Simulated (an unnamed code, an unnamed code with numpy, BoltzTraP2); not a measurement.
# Strain and the band edges of SrHfN2, part 2 of 2

Wanted: volume and shear deformation potentials of SrHfN2, with elastic constants from the same runs. The cell was relaxed beforehand at this level; its volume lies 5.6 % under that of the starting entry.

unnamed code; DFT LDA, scalar-relativistic, plane waves, PAW.

So far. Step 5 (Strained cell: uniform, -0.5 %): The pressure is 2.78 GPa.

### Step 9. Strained cell: along z, -0.5 %

The opposite sign, so that central differences cancel the even orders.

input.yaml

```yaml
crystal:
  lattice:
    - [1.6455115156, 0.9500363527, 5.7865800171]
    - [-1.6455115156, 0.9500363527, 5.7865800171]
    - [0.0, -1.9000731968, 5.7865799372]
  atoms:
    - { symbol: Sr, position: [1.0, 0.0, 0.0] }
    - { symbol: Hf, position: [0.5, 0.5, 0.5] }
    - { symbol: "N", position: [0.2331464988, 0.2331464988, 0.2331464988] }
    - { symbol: "N", position: [0.7668535012, 0.7668535012, 0.7668535012] }
kpoints:
  mp_grid: { grid: [12, 12, 12] }
hamiltonian:
  xc: lda
scf:
  occupations: { method: gaussian, width: 0.01 }
  n_extra_bands: 8
output:
  forces: true
  stress: true
  eigenvalues: true
  eigenstates:
    kpoints:
      - [0.0, 0.5, 0.5]
      - [0.5, 0.0, 0.5]
      - [0.5, 0.5, 0.0]
      - [-0.016637857, 0.491891101, 0.491891101]
      - [0.491891101, -0.016637857, 0.491891101]
      - [0.491891101, 0.491891101, -0.016637857]
      - [0.0, 0.0, 0.0]
  write_potential: true
  volumetric_format: npy
relax:
  adjacent_minimum: "off"
  f_tol: 0.002
  max_steps: 30
```

On the command line:

```
$ dft run input.yaml --threads 2 --pin off --max-ram 5120MiB --backend cpu --events-out ev --progress --plain --runs-dir out
```

Numbers of over 12 decimals in the logs are rounded to 6 here.

What it wrote:

```text
[...]
Crystal: 4 atoms, lattice volume = 54.277 Å³
Basis set: ecut = 420 eV, 1075 PW (Γ), FFT grids on a1−a2, a2, −a2+a3
Bands: 31, of which v1, the nominal top of the filled ones, is band 23 counted from 1 (22 counted from 0)
Symmetry: 12 space group operations
[...]
k-points: 189 of 1728
[...]
--- Relaxed structure (3 steps of the walk, 3 accepted, 0 SCFs on fresh bases) ---
  F+E_penalty+E_count = -19675.17005650 eV   max|allowed force component| = 7.508e-5 eV/Å
  atoms:
    - { symbol: Sr, position: [1.000000, 0.0, 0.0] }
    - { symbol: Hf, position: [0.5, 0.5, 0.500000] }
    - { symbol: N, position: [0.233230, 0.233230, 0.233230] }
    - { symbol: N, position: [0.766770, 0.766770, 0.766770] }
[key lines of the parts left out:]
SCF converged after 6 iterations
Free energy (F): -19675.170057 eV
Fermi energy:    15.092451 eV
P = ⅓ Tr σ = 0.9396 GPa (9.396 kbar)
```

Wall time 22 s (2 threads of Arm Neoverse V2, shared host); peak memory 0.52 GiB; 43 s of CPU time.

From the run's Fermi level; bands 1 to 23 are filled. Levels at the listed points:

| k1 | k2 | k3 | band 21 (eV) | band 22 (eV) | band 23 (eV) | band 24 (eV) | band 25 (eV) | band 26 (eV) |
| --- | --- | --- | --- | --- | --- | --- | --- | --- |
| 0 | 0.5 | 0.5 | -2.029 | -0.713 | -0.5756 | 0.0431 | 5.055 | 5.569 |
| 0.5 | 0 | 0.5 | -2.029 | -0.713 | -0.5756 | 0.0431 | 5.055 | 5.569 |
| 0.5 | 0.5 | 0 | -2.029 | -0.713 | -0.5756 | 0.0431 | 5.055 | 5.569 |
| -0.0166 | 0.4919 | 0.4919 | -2.034 | -0.7136 | -0.5758 | 0.0446 | 5.055 | 5.566 |
| 0.4919 | -0.0166 | 0.4919 | -2.034 | -0.7136 | -0.5758 | 0.0446 | 5.055 | 5.566 |
| 0.4919 | 0.4919 | -0.0166 | -2.034 | -0.7136 | -0.5758 | 0.0446 | 5.055 | 5.566 |
| 0 | 0 | 0 | -0.2058 | -0.0426 | -0.0426 | 2.348 | 2.957 | 2.957 |

### Step 10. Deformation potentials

Levels of different cells share no zero. Differences between bands need none; single edges are taken against a deep semicore band.

This step: DFT LDA, scalar-relativistic, plane waves, PAW (unnamed code with numpy post-processing).

Numbers from this step:

```
modulus for uniform scaling (Voigt)     : 179 GPa
conduction volume potential             : 5.903 eV, from the deepest semicore band
valence volume potential                : 3.873 eV, from the deepest semicore band
longitudinal constants                  : 355.7, 355.7, 383.1 GPa, along x, y and z of the run's Cartesian frame, ions relaxed
effective acoustic potentials           : 5.77, 4.2 eV, electrons and holes, as the scattering model takes them: the volume part, with a shear part where a uniaxial potential or b and d were obtained; below cubic symmetry the r.m.s. over the strain directions that were run, each counted once
bulk modulus                            : 178.8 GPa
volume deformation potential of the gap : 2.03 eV, dE_gap/dlnV
pressure coefficient of the gap         : -11.9 meV/GPa
```

Central differences at +-0.005; hydro per unit volume strain; mean over a degenerate set; potential at the nuclei: smooth potential under a Gaussian of 0.2 Å, mean over atoms; neither reference gives absolute potentials. Deformation, by row:

```
strain        band             point  kx (Å⁻¹)  ky (Å⁻¹)  kz (Å⁻¹)  dE/d(strain), from the electrostatic potential at the nuclei (eV)  the same from the deepest semicore band (eV)  lowest branch less the mean (eV)  highest branch less the mean (eV)
 hydro  conduction                 F     0.955     0.551     -0.36                                                                  -                                         5.903                                 -                                  -
 hydro  conduction  (0.02,0.51,0.51)     0.938     0.542    -0.372                                                                  -                                         5.901                                 -                                  -
 hydro     valence                 Γ         0         0         0                                                                  -                                         3.873                                 0                                  0
    xx  conduction                 F     0.955     0.551     -0.36                                                                  -                                         8.683                                 -                                  -
    xx  conduction                 F         0    -1.102     -0.36                                                                  -                                         4.902                                 -                                  -
    xx  conduction  (0.02,0.51,0.51)     0.938     0.542    -0.372                                                                  -                                          8.68                                 -                                  -
    xx  conduction  (0.02,0.51,0.51)         0    -1.083    -0.372                                                                  -                                         4.903                                 -                                  -
    xx     valence                 Γ         0         0         0                                                                  -                                         3.981                             -2.53                               2.53
    zz  conduction                 F     0.955     0.551     -0.36                                                                  -                                         2.867                                 -                                  -
    zz  conduction  (0.02,0.51,0.51)     0.938     0.542    -0.372                                                                  -                                         2.865                                 -                                  -
    zz     valence                 Γ         0         0         0                                                                  -                                           3.6                                 0                                  0
```

One per cent more volume, by uniform scaling, moves the gap of 0.08 eV by +20 meV.

### Step 11. Results

- modulus for uniform scaling (Voigt): 179 GPa
- conduction volume potential: 5.903 eV, from the deepest semicore band
- valence volume potential: 3.873 eV, from the deepest semicore band
- longitudinal constants: 355.7, 355.7, 383.1 GPa, along x, y and z of the run's Cartesian frame, ions relaxed
- effective acoustic potentials: 5.77, 4.2 eV, electrons and holes, as the scattering model takes them: the volume part, with a shear part where a uniaxial potential or b and d were obtained; below cubic symmetry the r.m.s. over the strain directions that were run, each counted once
- bulk modulus: 178.8 GPa
- volume deformation potential of the gap: 2.03 eV, dE_gap/dlnV
- pressure coefficient of the gap: -11.9 meV/GPa

In words: The gap changes by 2.03 eV per unit of uniform volume strain, and by -12 meV per GPa of hydrostatic pressure. Uniform shrinking of the cell narrows the gap. Differences between bands need no reference. Shifts of a single edge depend on the reference, and the one used here is not absolute. Spin–orbit coupling is left out, which can shift and split bands of the heavier elements. Below cubic symmetry pressure strains the axes unequally, so the pressure coefficient is built from the potentials along the axes and differs from −a/B.

[Launcher and loader lines and one remark on files are left out of these logs.]

[Logs are printed without paths, hosts, clocks, repeated set-up lines and the standing remarks that a program may print on its own settings, such as how far it seeks lower states.]

[Hosts, paths, dates, database ids (printed as entryN), source tags and the programs' standing remarks are cut or masked in the printed files.]
